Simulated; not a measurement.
## The complex V_O-Pb_Li in Li2O (Fm-3m) at charge +2

Wanted: the geometry of V_O-Pb_Li at charge +2 in Li2O (Fm-3m), and the states that it brings. We take a cell of 81 host atoms with 1 site emptied and Pb put on another atom's site.

Program: an electronic-structure code. Level of theory: plane-wave PAW DFT, PBEsol; relaxation and single points of a defect supercell at fixed charge in a uniform background. Results are calculated unless marked as measured.

### 1. Starting point

The cell holds 80 atoms: 53 Li, 26 O and 1 Pb. Cell: a = 9.712 Å, b = 9.712 Å, c = 9.712 Å, α = 60.0°, β = 60.0°, γ = 60.0°. It derives from Li2O (space group Fm-3m). Nearest the centre at fractional (0.625, 0.292, 0.625): Pb31 at 0.99 Å, Li62 at 1.90 Å, Li68 at 1.90 Å, Li44 at 1.90 Å, Li58 at 2.49 Å, O63 at 2.49 Å, Li40 at 2.49 Å, O45 at 2.49 Å. The cell carries charge +2.

Known beforehand: the electronic dielectric constant, 2.94, and the static one, 7.44, from a response run on this crystal (DFPT, PBEsol) at that run's own cell.

The cell's shortest repeat is 9.7 Å.

The run is spin-polarised, with the moment locked to 1 μB.

### 2. Relaxation, PBEsol

Each atom starts 0.05 Å or so off its site in a random direction: a symmetric start keeps its symmetry, and would miss off-centre moves and Jahn–Teller distortions. Forces are taken at one point at (¼, ¼, ¼). The cell holds 2 electrons fewer than the neutral one, with a uniform background that keeps it neutral on the whole. The electron count is odd, so at least one spin is unpaired; this run locks the moment at 1 μB.

qp2_M1.relax/input.yaml

```yaml
crystal:
  lattice:
    - [0.0, 6.86718926, 6.86718926]
    - [6.86718926, 0.0, 6.86718926]
    - [6.86718926, 6.86718926, 0.0]
  atoms:
    - { symbol: Li, position: [0.25, 0.25, 0.25] }
    - { symbol: Li, position: [0.08333333, 0.08333333, 0.08333333] }
    - { symbol: O, position: [0.0, 0.0, 0.0] }
    - { symbol: Li, position: [0.25, 0.25, 0.58333333] }
    - { symbol: Li, position: [0.08333333, 0.08333333, 0.41666667] }
    - { symbol: O, position: [0.0, 0.0, 0.33333333] }
    - { symbol: Li, position: [0.25, 0.25, 0.91666667] }
    - { symbol: Li, position: [0.08333333, 0.08333333, 0.75] }
    - { symbol: O, position: [0.0, 0.0, 0.66666667] }
    - { symbol: Li, position: [0.25, 0.58333333, 0.25] }
    - { symbol: Li, position: [0.08333333, 0.41666667, 0.08333333] }
    - { symbol: O, position: [0.0, 0.33333333, 0.0] }
    - { symbol: Li, position: [0.25, 0.58333333, 0.58333333] }
    - { symbol: Li, position: [0.08333333, 0.41666667, 0.41666667] }
    - { symbol: O, position: [0.0, 0.33333333, 0.33333333] }
    - { symbol: Li, position: [0.25, 0.58333333, 0.91666667] }
    - { symbol: Li, position: [0.08333333, 0.41666667, 0.75] }
    - { symbol: O, position: [0.0, 0.33333333, 0.66666667] }
    - { symbol: Li, position: [0.25, 0.91666667, 0.25] }
    - { symbol: Li, position: [0.08333333, 0.75, 0.08333333] }
    - { symbol: O, position: [0.0, 0.66666667, 0.0] }
    - { symbol: Li, position: [0.25, 0.91666667, 0.58333333] }
    - { symbol: Li, position: [0.08333333, 0.75, 0.41666667] }
    - { symbol: O, position: [0.0, 0.66666667, 0.33333333] }
    - { symbol: Li, position: [0.25, 0.91666667, 0.91666667] }
    - { symbol: Li, position: [0.08333333, 0.75, 0.75] }
    - { symbol: O, position: [0.0, 0.66666667, 0.66666667] }
    - { symbol: Li, position: [0.58333333, 0.25, 0.25] }
    - { symbol: Li, position: [0.41666667, 0.08333333, 0.08333333] }
    - { symbol: O, position: [0.33333333, 0.0, 0.0] }
    - { symbol: Pb, position: [0.58333333, 0.25, 0.58333333] }
    - { symbol: Li, position: [0.41666667, 0.08333333, 0.41666667] }
    - { symbol: O, position: [0.33333333, 0.0, 0.33333333] }
    - { symbol: Li, position: [0.58333333, 0.25, 0.91666667] }
    - { symbol: Li, position: [0.41666667, 0.08333333, 0.75] }
    - { symbol: O, position: [0.33333333, 0.0, 0.66666667] }
    - { symbol: Li, position: [0.58333333, 0.58333333, 0.25] }
    - { symbol: Li, position: [0.41666667, 0.41666667, 0.08333333] }
    - { symbol: O, position: [0.33333333, 0.33333333, 0.0] }
    - { symbol: Li, position: [0.58333333, 0.58333333, 0.58333333] }
    - { symbol: Li, position: [0.41666667, 0.41666667, 0.41666667] }
    - { symbol: O, position: [0.33333333, 0.33333333, 0.33333333] }
    - { symbol: Li, position: [0.58333333, 0.58333333, 0.91666667] }
    - { symbol: Li, position: [0.41666667, 0.41666667, 0.75] }
    - { symbol: O, position: [0.33333333, 0.33333333, 0.66666667] }
    - { symbol: Li, position: [0.58333333, 0.91666667, 0.25] }
    - { symbol: Li, position: [0.41666667, 0.75, 0.08333333] }
    - { symbol: O, position: [0.33333333, 0.66666667, 0.0] }
    - { symbol: Li, position: [0.58333333, 0.91666667, 0.58333333] }
    - { symbol: Li, position: [0.41666667, 0.75, 0.41666667] }
    - { symbol: O, position: [0.33333333, 0.66666667, 0.33333333] }
    - { symbol: Li, position: [0.58333333, 0.91666667, 0.91666667] }
    - { symbol: Li, position: [0.41666667, 0.75, 0.75] }
    - { symbol: O, position: [0.33333333, 0.66666667, 0.66666667] }
    - { symbol: Li, position: [0.91666667, 0.25, 0.25] }
    - { symbol: Li, position: [0.75, 0.08333333, 0.08333333] }
    - { symbol: O, position: [0.66666667, 0.0, 0.0] }
    - { symbol: Li, position: [0.91666667, 0.25, 0.58333333] }
    - { symbol: Li, position: [0.75, 0.08333333, 0.41666667] }
    - { symbol: O, position: [0.66666667, 0.0, 0.33333333] }
    - { symbol: Li, position: [0.91666667, 0.25, 0.91666667] }
    - { symbol: Li, position: [0.75, 0.08333333, 0.75] }
    - { symbol: O, position: [0.66666667, 0.0, 0.66666667] }
    - { symbol: Li, position: [0.91666667, 0.58333333, 0.25] }
    - { symbol: Li, position: [0.75, 0.41666667, 0.08333333] }
    - { symbol: O, position: [0.66666667, 0.33333333, 0.0] }
    - { symbol: Li, position: [0.91666667, 0.58333333, 0.58333333] }
    - { symbol: Li, position: [0.75, 0.41666667, 0.41666667] }
    - { symbol: O, position: [0.66666667, 0.33333333, 0.33333333] }
    - { symbol: Li, position: [0.91666667, 0.58333333, 0.91666667] }
    - { symbol: Li, position: [0.75, 0.41666667, 0.75] }
    - { symbol: Li, position: [0.91666667, 0.91666667, 0.25] }
    - { symbol: Li, position: [0.75, 0.75, 0.08333333] }
    - { symbol: O, position: [0.66666667, 0.66666667, 0.0] }
    - { symbol: Li, position: [0.91666667, 0.91666667, 0.58333333] }
    - { symbol: Li, position: [0.75, 0.75, 0.41666667] }
    - { symbol: O, position: [0.66666667, 0.66666667, 0.33333333] }
    - { symbol: Li, position: [0.91666667, 0.91666667, 0.91666667] }
    - { symbol: Li, position: [0.75, 0.75, 0.75] }
    - { symbol: O, position: [0.66666667, 0.66666667, 0.66666667] }
  host:
    repeats: [3, 3, 3]
    atoms:
      - { symbol: Li, position: [0.75, 0.75, 0.75] }
      - { symbol: Li, position: [0.25, 0.25, 0.25] }
      - { symbol: O, position: [0.0, 0.0, 0.0] }
total_charge: 2
basis:
  ecutwfc: 420
  xc_grid: 2
hamiltonian:
  xc: pbesol
  pseudopotentials: { kind: paw, paw: { folder: soft_1 }, xc_functional: pbe }
kpoints:
  mp_grid: { grid: [1, 1, 1], shift: [0.25, 0.25, 0.25] }
magnetization:
  spin_polarized: true
  initial_magnetization: 1
  spin_locking: { lock_magnetization: hard }
scf:
  occupations: { method: fixed }
  max_iter: 60
output:
  forces: true
  charged_corrections:
    epsilon: 2.94
    static_epsilon: 7.44
    defect_position: [0.625, 0.291667, 0.625]
relax:
  f_tol: 0.02
  max_steps: 80
  random_displacement: { amplitude: 0.05, seed: 6910 }
checkpoint:
  write: "../qp2_M1.relax.run"
  compress: false
  write_wavefunctions: true
  write_every: 100000
```

On the command line:

```sh
$ dft run input.yaml --threads 4 --pin off --max-ram 7536MiB --backend cpu --events-out ev --progress --plain --runs-dir out
```

Numbers of over 12 decimals in the logs are rounded to 6 here.

The log of the run:

```text
[... repeated set-up lines and file paths are left out, and long positions are rounded to six places ...]
Engine: dft, aarch64-unknown-linux-gnu
Pseudopotentials: kind: paw
Pseudopotential: Li, paw, valence charge 3, recommended cutoff 420 eV (normal), soft_1/Li.paw
Pseudopotential: O, paw, valence charge 6, recommended cutoff 420 eV (normal), soft_1/O.paw
Pseudopotential: Pb, paw, valence charge 14, recommended cutoff 420 eV (normal), soft_1/Pb.paw
Functional definition: PBEsol
  exchange = pbesol_x
  correlation = pbesol_c
Crystal: 80 atoms, lattice volume = 647.690 Å³
Basis set: ecut = 420 eV, 12627 PW (Γ), exchange–correlation on 144×144×144 points (8 copies of the dense FFT grid, shifted against one another)
Bands: 244, of which v1, the nominal top of the filled ones, is band 164 counted from 1 (163 counted from 0)
Symmetry: 1 space group operations
k-points: 1
Non-local potential: Li, projectors of the file, l = 0: 3, l = 1: 2, l = 2: 1
Non-local potential: O, projectors of the file, l = 0: 2, l = 1: 2, l = 2: 1
Non-local potential: Pb, projectors of the file, l = 0: 2, l = 1: 2, l = 2: 2, l = 3: 1
PAW form: soft (Blöchl's): semilocal exchange-correlation on the pseudo side does not see the compensation charge
PAW frozen core: O, regenerated for the run's functional, and the local potential with it (the file was generated under x = pbe(κ = 0.804, μ = 0.219515), c = pbe(β = 0.066725))
PAW frozen core: Pb, regenerated for the run's functional, and the local potential with it (the file was generated under x = pbe(κ = 0.804, μ = 0.219515), c = pbe(β = 0.066725))
PAW one-centre angular grid: Li, 110 points (default); XC on 64 Gauss nodes
PAW one-centre angular grid: O, 110 points (default); XC on 64 Gauss nodes
PAW one-centre angular grid: Pb, 590 points (default); XC on 64 Gauss nodes
Initial density: superposition of atomic densities (chi_scale 0.1, normalization cell, long waves kept (reshape's long-wave potential 0.16 eV rms))
Starting moments: Σ|m| = 1 μB on 80 of 80 sites
Initial wavefunctions: pseudopotential atomic-orbital guess
Functional: x = pbesol(κ = 0.804, μ = 0.123457), c = pbesol(β = 0.046)
SCF iter   1: F=—  HF=-37179.317160 eV  |F-HF|=—  |Δ(HF+E_count)|=         —  Δρ=2.83e-2 (↑2.50e-2 ↓2.83e-2)  dr2=1.66e1  dr2_m=7.80e-2  M=1.000 μB ∫|m|=1.039 μB  β_m=0.30  ethr=3.10e-3  ⟨swp⟩=5.0  Hψ=1504  notcnv=0  defer=152
preconditioner: auto → Resta (q_TF=auto, 2.435 Å⁻¹)  ε∞=2.9  [insulator: Δε(μ)=1.643 eV  Ē_g=15.869 eV  n_scr=168 (ndim 8)  ℏωp=21.7 eV  f_vac=0.000  ε∞_Penn≈2.9]
spin=Collinear: Resta preconditioning applied to the charge; magnetization (m = ρ↑ − ρ↓) channel mixes plain (no charge-response kernel on spin).
SCF iter   2: F=—  HF=-37178.270434 eV  |F-HF|=—  |Δ(HF+E_count)|=    1.05e0  Δρ=2.08e-2 (↑1.87e-2 ↓2.08e-2)  dr2=8.33e0  dr2_m=4.37e-2  M=1.000 μB ∫|m|=1.045 μB  β_m=0.65  ethr=3.10e-3  ⟨swp⟩=3.0  Hψ=518  notcnv=0  defer=154
SCF iter   3: F=—  HF=-37179.208965 eV  |F-HF|=—  |Δ(HF+E_count)|=   9.39e-1  Δρ=7.20e-3 (↑6.65e-3 ↓7.20e-3)  dr2=1.10e0  dr2_m=1.14e-3  M=1.000 μB ∫|m|=1.095 μB  β_m=0.59  ethr=2.55e-3  ⟨swp⟩=3.0  Hψ=738  notcnv=0  defer=155
SCF iter   4: F=—  HF=-37179.051724 eV  |F-HF|=—  |Δ(HF+E_count)|=   1.57e-1  Δρ=1.81e-3 (↑1.81e-3 ↓1.63e-3)  dr2=8.49e-2  dr2_m=5.45e-4  M=1.000 μB ∫|m|=1.105 μB  β_m=0.66  ethr=3.38e-4  ⟨swp⟩=3.0  Hψ=735  notcnv=0  defer=157
SCF iter   5: F=—  HF=-37179.067052 eV  |F-HF|=—  |Δ(HF+E_count)|=   1.53e-2  Δρ=5.38e-4 (↑5.33e-4 ↓5.38e-4)  dr2=6.01e-3  dr2_m=3.17e-5  M=1.000 μB ∫|m|=1.108 μB  β_m=0.73  ethr=2.60e-5  ⟨swp⟩=3.0  Hψ=643  notcnv=0  defer=157
SCF iter   6: F=—  HF=-37179.071955 eV  |F-HF|=—  |Δ(HF+E_count)|=   4.90e-3  Δρ=3.80e-4 (↑3.80e-4 ↓3.60e-4)  dr2=2.79e-3  dr2_m=8.00e-6  M=1.000 μB ∫|m|=1.109 μB  β_m=0.66  ethr=1.84e-6  ⟨swp⟩=3.0  Hψ=715  notcnv=0  defer=157
SCF iter   7: F=—  HF=-37179.071915 eV  |F-HF|=—  |Δ(HF+E_count)|=   3.93e-5  Δρ=1.02e-4 (↑9.20e-5 ↓1.02e-4)  dr2=1.77e-4  dr2_m=1.57e-6  M=1.000 μB ∫|m|=1.109 μB  β_m=0.66  ethr=8.54e-7  ⟨swp⟩=2.5  Hψ=634  notcnv=0  defer=157
SCF iter   8: F=—  HF=-37179.072001 eV  |F-HF|=—  |Δ(HF+E_count)|=   8.54e-5  Δρ=2.52e-5 (↑2.52e-5 ↓2.34e-5)  dr2=1.04e-5  dr2_m=3.86e-7  M=1.000 μB ∫|m|=1.110 μB  β_m=0.79  ethr=5.41e-8  ⟨swp⟩=2.5  Hψ=560  notcnv=0  defer=157
SCF iter   9: F=-37179.072011 eV  HF=-37179.072015 eV  |F-HF|=3.33e-6  |Δ(HF+E_count)|=   1.40e-5  Δρ=1.48e-5 (↑1.48e-5 ↓1.48e-5)  dr2=4.43e-6  dr2_m=2.17e-8  M=1.000 μB ∫|m|=1.110 μB  ethr=3.06e-9  ⟨swp⟩=4.5  Hψ=1203  notcnv=0
SCF 1 converged in 9 iterations: F = -37179.072011 eV  dr2 = 4.43e-6
  greatest PAW one-centre occupation: 1.000 electrons in one spin orbital (limit 2), on the Li atom at site 58 (counted from 0), in its partial waves of l = 0
relax step   1: F+E_penalty+E_count = -37179.07201143 eV  Δ(F+E_penalty+E_count) = +0.000e0 eV  max|allowed force component| = 3.594e0 eV/Å  Δτ_max = 0.0000 Å  (9 SCF iters, dr2 threshold 1.00e-5 eV, accepted)
[... the SCF cycles and remarks between the steps are left out from here to the last step ...]
relax step   2: F+E_penalty+E_count = -37182.76347454 eV  Δ(F+E_penalty+E_count) = -3.691e0 eV  max|allowed force component| = 1.347e0 eV/Å  Δτ_max = 0.1940 Å  (7 SCF iters, dr2 threshold 1.00e-4 eV, accepted)
relax step   3: F+E_penalty+E_count = -37183.77639427 eV  Δ(F+E_penalty+E_count) = -1.013e0 eV  max|allowed force component| = 3.521e-1 eV/Å  Δτ_max = 0.2000 Å  (7 SCF iters, dr2 threshold 1.00e-4 eV, accepted)
relax step   4: F+E_penalty+E_count = -37183.86028385 eV  Δ(F+E_penalty+E_count) = -8.389e-2 eV  max|allowed force component| = 5.045e-1 eV/Å  Δτ_max = 0.2000 Å  (8 SCF iters, dr2 threshold 8.48e-6 eV, accepted)
relax step   5: F+E_penalty+E_count = -37183.90236684 eV  Δ(F+E_penalty+E_count) = -4.208e-2 eV  max|allowed force component| = 4.318e-1 eV/Å  Δτ_max = 0.0876 Å  (7 SCF iters, dr2 threshold 1.74e-5 eV, accepted)
relax step   6: F+E_penalty+E_count = -37183.96892680 eV  Δ(F+E_penalty+E_count) = -6.656e-2 eV  max|allowed force component| = 2.929e-2 eV/Å  Δτ_max = 0.0542 Å  (5 SCF iters, dr2 threshold 1.00e-4 eV, accepted)
relax step   7: F+E_penalty+E_count = -37183.96894396 eV  Δ(F+E_penalty+E_count) = -1.715e-5 eV  max|allowed force component| = 2.864e-2 eV/Å  Δτ_max = 0.0000 Å  (5 SCF iters, accepted)
relax step   8: F+E_penalty+E_count = -37183.96934295 eV  Δ(F+E_penalty+E_count) = -3.990e-4 eV  max|allowed force component| = 2.895e-2 eV/Å  Δτ_max = 0.0221 Å  (9 SCF iters, accepted)
relax step   9: F+E_penalty+E_count = -37183.96942931 eV  Δ(F+E_penalty+E_count) = -8.636e-5 eV  max|allowed force component| = 2.268e-2 eV/Å  Δτ_max = 0.0203 Å  (6 SCF iters, dr2 threshold 8.02e-7 eV, accepted)
SCF iter   1: F=—  HF=-37183.969242 eV  |F-HF|=—  |Δ(HF+E_count)|=         —  Δρ=1.88e-4 (↑1.48e-4 ↓1.88e-4)  dr2=5.08e-4  dr2_m=8.12e-6  M=1.000 μB ∫|m|=1.090 μB  β_m=0.30  ethr=1.10e-6  ⟨swp⟩=5.0  Hψ=844  notcnv=0  defer=156
SCF iter   2: F=—  HF=-37183.969218 eV  |F-HF|=—  |Δ(HF+E_count)|=   2.32e-5  Δρ=1.17e-4 (↑9.45e-5 ↓1.17e-4)  dr2=1.50e-4  dr2_m=4.47e-6  M=1.000 μB ∫|m|=1.090 μB  β_m=0.44  ethr=1.55e-7  ⟨swp⟩=1.5  Hψ=505  notcnv=0  defer=156
SCF iter   3: F=—  HF=-37183.969229 eV  |F-HF|=—  |Δ(HF+E_count)|=   1.05e-5  Δρ=4.84e-5 (↑3.81e-5 ↓4.84e-5)  dr2=2.61e-5  dr2_m=9.83e-7  M=1.000 μB ∫|m|=1.090 μB  β_m=0.54  ethr=4.57e-8  ⟨swp⟩=2.0  Hψ=510  notcnv=0  defer=147
SCF iter   4: F=—  HF=-37183.969921 eV  |F-HF|=—  |Δ(HF+E_count)|=   6.92e-4  Δρ=7.20e-6 (↑7.20e-6 ↓6.09e-6)  dr2=1.13e-6  dr2_m=5.02e-8  M=1.000 μB ∫|m|=1.090 μB  β_m=0.74  ethr=7.99e-9  ⟨swp⟩=2.0  Hψ=667  notcnv=0  defer=146
SCF iter   5: F=—  HF=-37183.969921 eV  |F-HF|=—  |Δ(HF+E_count)|=   1.61e-7  Δρ=4.30e-6 (↑4.30e-6 ↓4.30e-6)  dr2=3.71e-7  dr2_m=8.03e-10  M=1.000 μB ∫|m|=1.090 μB  β_m=0.63  ethr=3.45e-10  ⟨swp⟩=2.5  Hψ=564  notcnv=0  defer=146
SCF iter   6: F=-37183.969921 eV  HF=-37183.969921 eV  |F-HF|=2.50e-9  |Δ(HF+E_count)|=   7.41e-8  Δρ=9.43e-7 (↑8.24e-7 ↓9.43e-7)  dr2=1.64e-8  dr2_m=2.56e-10  M=1.000 μB ∫|m|=1.090 μB  ethr=3.06e-11  ⟨swp⟩=2.0  Hψ=1252  notcnv=0
SCF 10 converged in 6 iterations: F = -37183.969921 eV  dr2 = 1.64e-8
relax step  10: F+E_penalty+E_count = -37183.96992062 eV  Δ(F+E_penalty+E_count) = -4.913e-4 eV  max|allowed force component| = 1.236e-3 eV/Å  Δτ_max = 0.0064 Å  (6 SCF iters, accepted)
NSCF: frozen V_eff on 1 k-points
the band table was solved once a step of the walk had ended and its energy, with any forces and stress, was formed, with the checks that follow a solve (2388 applications of the Hamiltonian). They found nothing against the state; [...]
SCF converged after 6 iterations
Stability checked in part: among states of this total moment the steps that led to this state did not find it unstable. No probe was made; neither looks for a lower state of another moment (fixed_total_moment; see scf.lower_state_search)
Magnetization: 1.0000 μB (164.0000 up, 163.0000 down)
Absolute magnetization: 1.0756 μB (∫|ρ↑−ρ↓|, with the PAW one-centre terms)
Spin contamination: 0.0027 ħ² per cell (⟨S²⟩ above its minimum at these occupations)
Per-site moments (μB) at R_I (Å): [(0.000301291, 0.812025), (2.7584780274961548e-5, 0.796774), (0.000293779, 0.776374), [... 77 left out ...]
Free energy (F): -37183.969921 eV
Harris-Foulkes:  -37183.969921 eV  (|F-HF|=2.50e-9)
Internal energy: -37183.969921 eV  (E = F + TS)
E sigma→0 (E₀):  -37183.969921 eV
Fermi energy:    6.136846 (↑ 6.136846, ↓ 3.323634) eV
--- Per-component energies (eV) ---
  E_band       = -4495.771721
  E_kinetic    = 5629.552142
  E_local      = -16149.350705  (includes V_loc(G=0)·N_el)
  E_nonlocal   = 662.841452
  E_hartree    = 5401.114161
  E_xc         = -2555.077150
  E_vxc        = -3164.762831  (∫ρ·V_xc dr)
  E_paw        = -15527.816393  (= ΣΔE_a)
  E_vpaw       = -2276.317412  (= ΣTr[D̂ρ^β])
  E_aug_tail   = 0.035252  (compensation charges beyond the density's cutoff)
  E_ewald      = -14646.248336
  E_core_change = 0.979656  (= ΣΔE_core)
  E_smearing   = -0.000000  (= −TS)
  E_closure    = -0.000000  (closes the sum)
  E_deformation_potential = 36.225248  (in the stress; not in F)
  Σ components = -37183.969921   (vs F -37183.969921, Δ=0.00e0)
--- Forces (eV/Å), atoms counted from 1 ---
  atom   1  Li     0.00001568     0.00013650     0.00003851
  atom   2  Li    -0.00011846     0.00024683    -0.00003820
  [... 28 atoms left out ...]
  atom  31  Pb     0.00122744     0.00101983     0.00066051
  [... 2 atoms left out ...]
  atom  34  Li     0.00006101    -0.00000888    -0.00003821
  [... 5 atoms left out ...]
  atom  40  Li     0.00002184    -0.00002852     0.00009368
  [... 3 atoms left out ...]
  atom  44  Li     0.00020372    -0.00007076    -0.00019172
  atom  45  O      0.00087831     0.00123564     0.00117737
  [... 12 atoms left out ...]
  atom  58  Li    -0.00003969     0.00000988     0.00010633
  [... 3 atoms left out ...]
  atom  62  Li    -0.00014327     0.00017735    -0.00024321
  atom  63  O      0.00105575     0.00092535     0.00105594
  [... 4 atoms left out ...]
  atom  68  Li    -0.00037597    -0.00037930     0.00035986
  atom  69  O      0.00060548     0.00063577     0.00108716
  [... 11 atoms left out ...]
  max |Σ_I F_I| component: 2.97e-5 eV/Å
--- Charged-cell corrections in eV (Makov–Payne, q = +2.000 e, ε = 7.440) ---
  F (periodic)     = -37183.969921  (uncorrected; the corrections below are reported, never added to it)
  E_corr1          = +1.292189  (monopole, q²α_M/2εL)
  F Makov-Payne    = -37182.677731  (F + E_corr1; no measured alignment; for a localised charge, not one spread in a band: unchecked)
  no potential alignment in this run, which stands beside a crystal: run the host's input off dft write-host-input, and read the two finished runs by dft place-levels (neither reads a slab, a wire or a sheet, whose cell leaves a vacuum)
--- Band table (eV) ---
  k-point 0 ↑: bands = ["-38.9918", "-38.9850", "-38.9850", "-38.9420", [... 236 left out ...] "16.4784", "16.5941", "16.5942", "16.6907"]
  k-point 0 ↓: bands = ["-38.9873", "-38.9806", "-38.9806", "-38.9390", [... 236 left out ...] "16.5101", "16.6284", "16.6284", "16.7187"]
--- Relaxed structure (10 steps of the walk, 10 accepted, 0 SCFs on fresh bases) ---
  F+E_penalty+E_count = -37183.96992062 eV   max|allowed force component| = 1.236e-3 eV/Å
  atoms:
    - { symbol: Li, position: [0.251722, 0.247953, 0.251565] }
    - { symbol: Li, position: [0.083980, 0.077403, 0.083838] }
    [... 28 atoms left out ...]
    - { symbol: Pb, position: [0.599752, 0.266171, 0.599628] }
    [... 2 atoms left out ...]
    - { symbol: Li, position: [0.576737, 0.243154, 0.934984] }
    [... 5 atoms left out ...]
    - { symbol: Li, position: [0.576730, 0.601557, 0.576588] }
    [... 3 atoms left out ...]
    - { symbol: Li, position: [0.351381, 0.445874, 0.779294] }
    - { symbol: O, position: [0.314381, 0.342834, 0.676249] }
    [... 12 atoms left out ...]
    - { symbol: Li, position: [0.935139, 0.243148, 0.576589] }
    [... 3 atoms left out ...]
    - { symbol: Li, position: [0.779457, 0.017806, 0.779294] }
    - { symbol: O, position: [0.676418, -0.019193, 0.676245] }
    [... 4 atoms left out ...]
    - { symbol: Li, position: [0.779443, 0.445860, 0.351287] }
    - { symbol: O, position: [0.676397, 0.342815, 0.314283] }
    [... 11 atoms left out ...]
```

Wall time 2 min (4 threads of Arm Neoverse V2, shared host); peak memory 2 GiB; 7.9 min of CPU time.

The steps of the relaxation:

```csv
step,energy less that of the first step (eV),largest force component (eV/Å)
1,0.0000,3.5940
2,-3.6915,1.3470
3,-4.7044,0.3521
4,-4.7883,0.5045
5,-4.8304,0.4318
6,-4.8969,0.0293
7,-4.8969,0.0286
8,-4.8973,0.0290
9,-4.8974,0.0227
10,-4.8979,0.0012
```

The atoms that moved most (Å, from the sites as typed, ahead of the random displacement, the mean shift of all atoms taken out):

```csv
atom,dx,dy,dz,length
Li44,0.402,-0.249,-0.249,0.534
Li62,-0.249,0.402,-0.249,0.534
Li68,-0.249,-0.249,0.402,0.534
Pb31,0.223,0.223,0.223,0.386
Li71,0.100,0.100,0.100,0.174
O45,0.131,-0.066,-0.066,0.161
O63,-0.066,0.131,-0.066,0.161
O69,-0.066,-0.066,0.131,0.161
```

The largest force component ends at 0.0012 eV/Å, within the tolerance of 0.02 eV/Å. The energy fell by 4.90 eV, counted from the randomly displaced start.

Neighbours of the ideal centre at the end:

```csv
atom,distance (Å)
Pb31,0.604
Li44,2.415
Li68,2.416
Li62,2.417
O45,2.616
O69,2.616
O63,2.617
Li40,2.625
Li34,2.626
Li58,2.627
```

(Part 1 of 2 ends here.)

[Logs are printed without paths, hosts, clocks, repeated set-up lines and the standing remarks that a program may print on its own settings, such as how far it seeks lower states.]

[Hosts, paths, dates, database ids (printed as entryN), source tags and the programs' standing remarks are cut or masked in the printed files.]

[A defect's name tells the site on which it was built; relaxed atoms can leave that site.]

[For some hosts the program warned that the k-mesh of the response run may be too coarse for force constants and the static dielectric constant; such warnings are not shown here.]
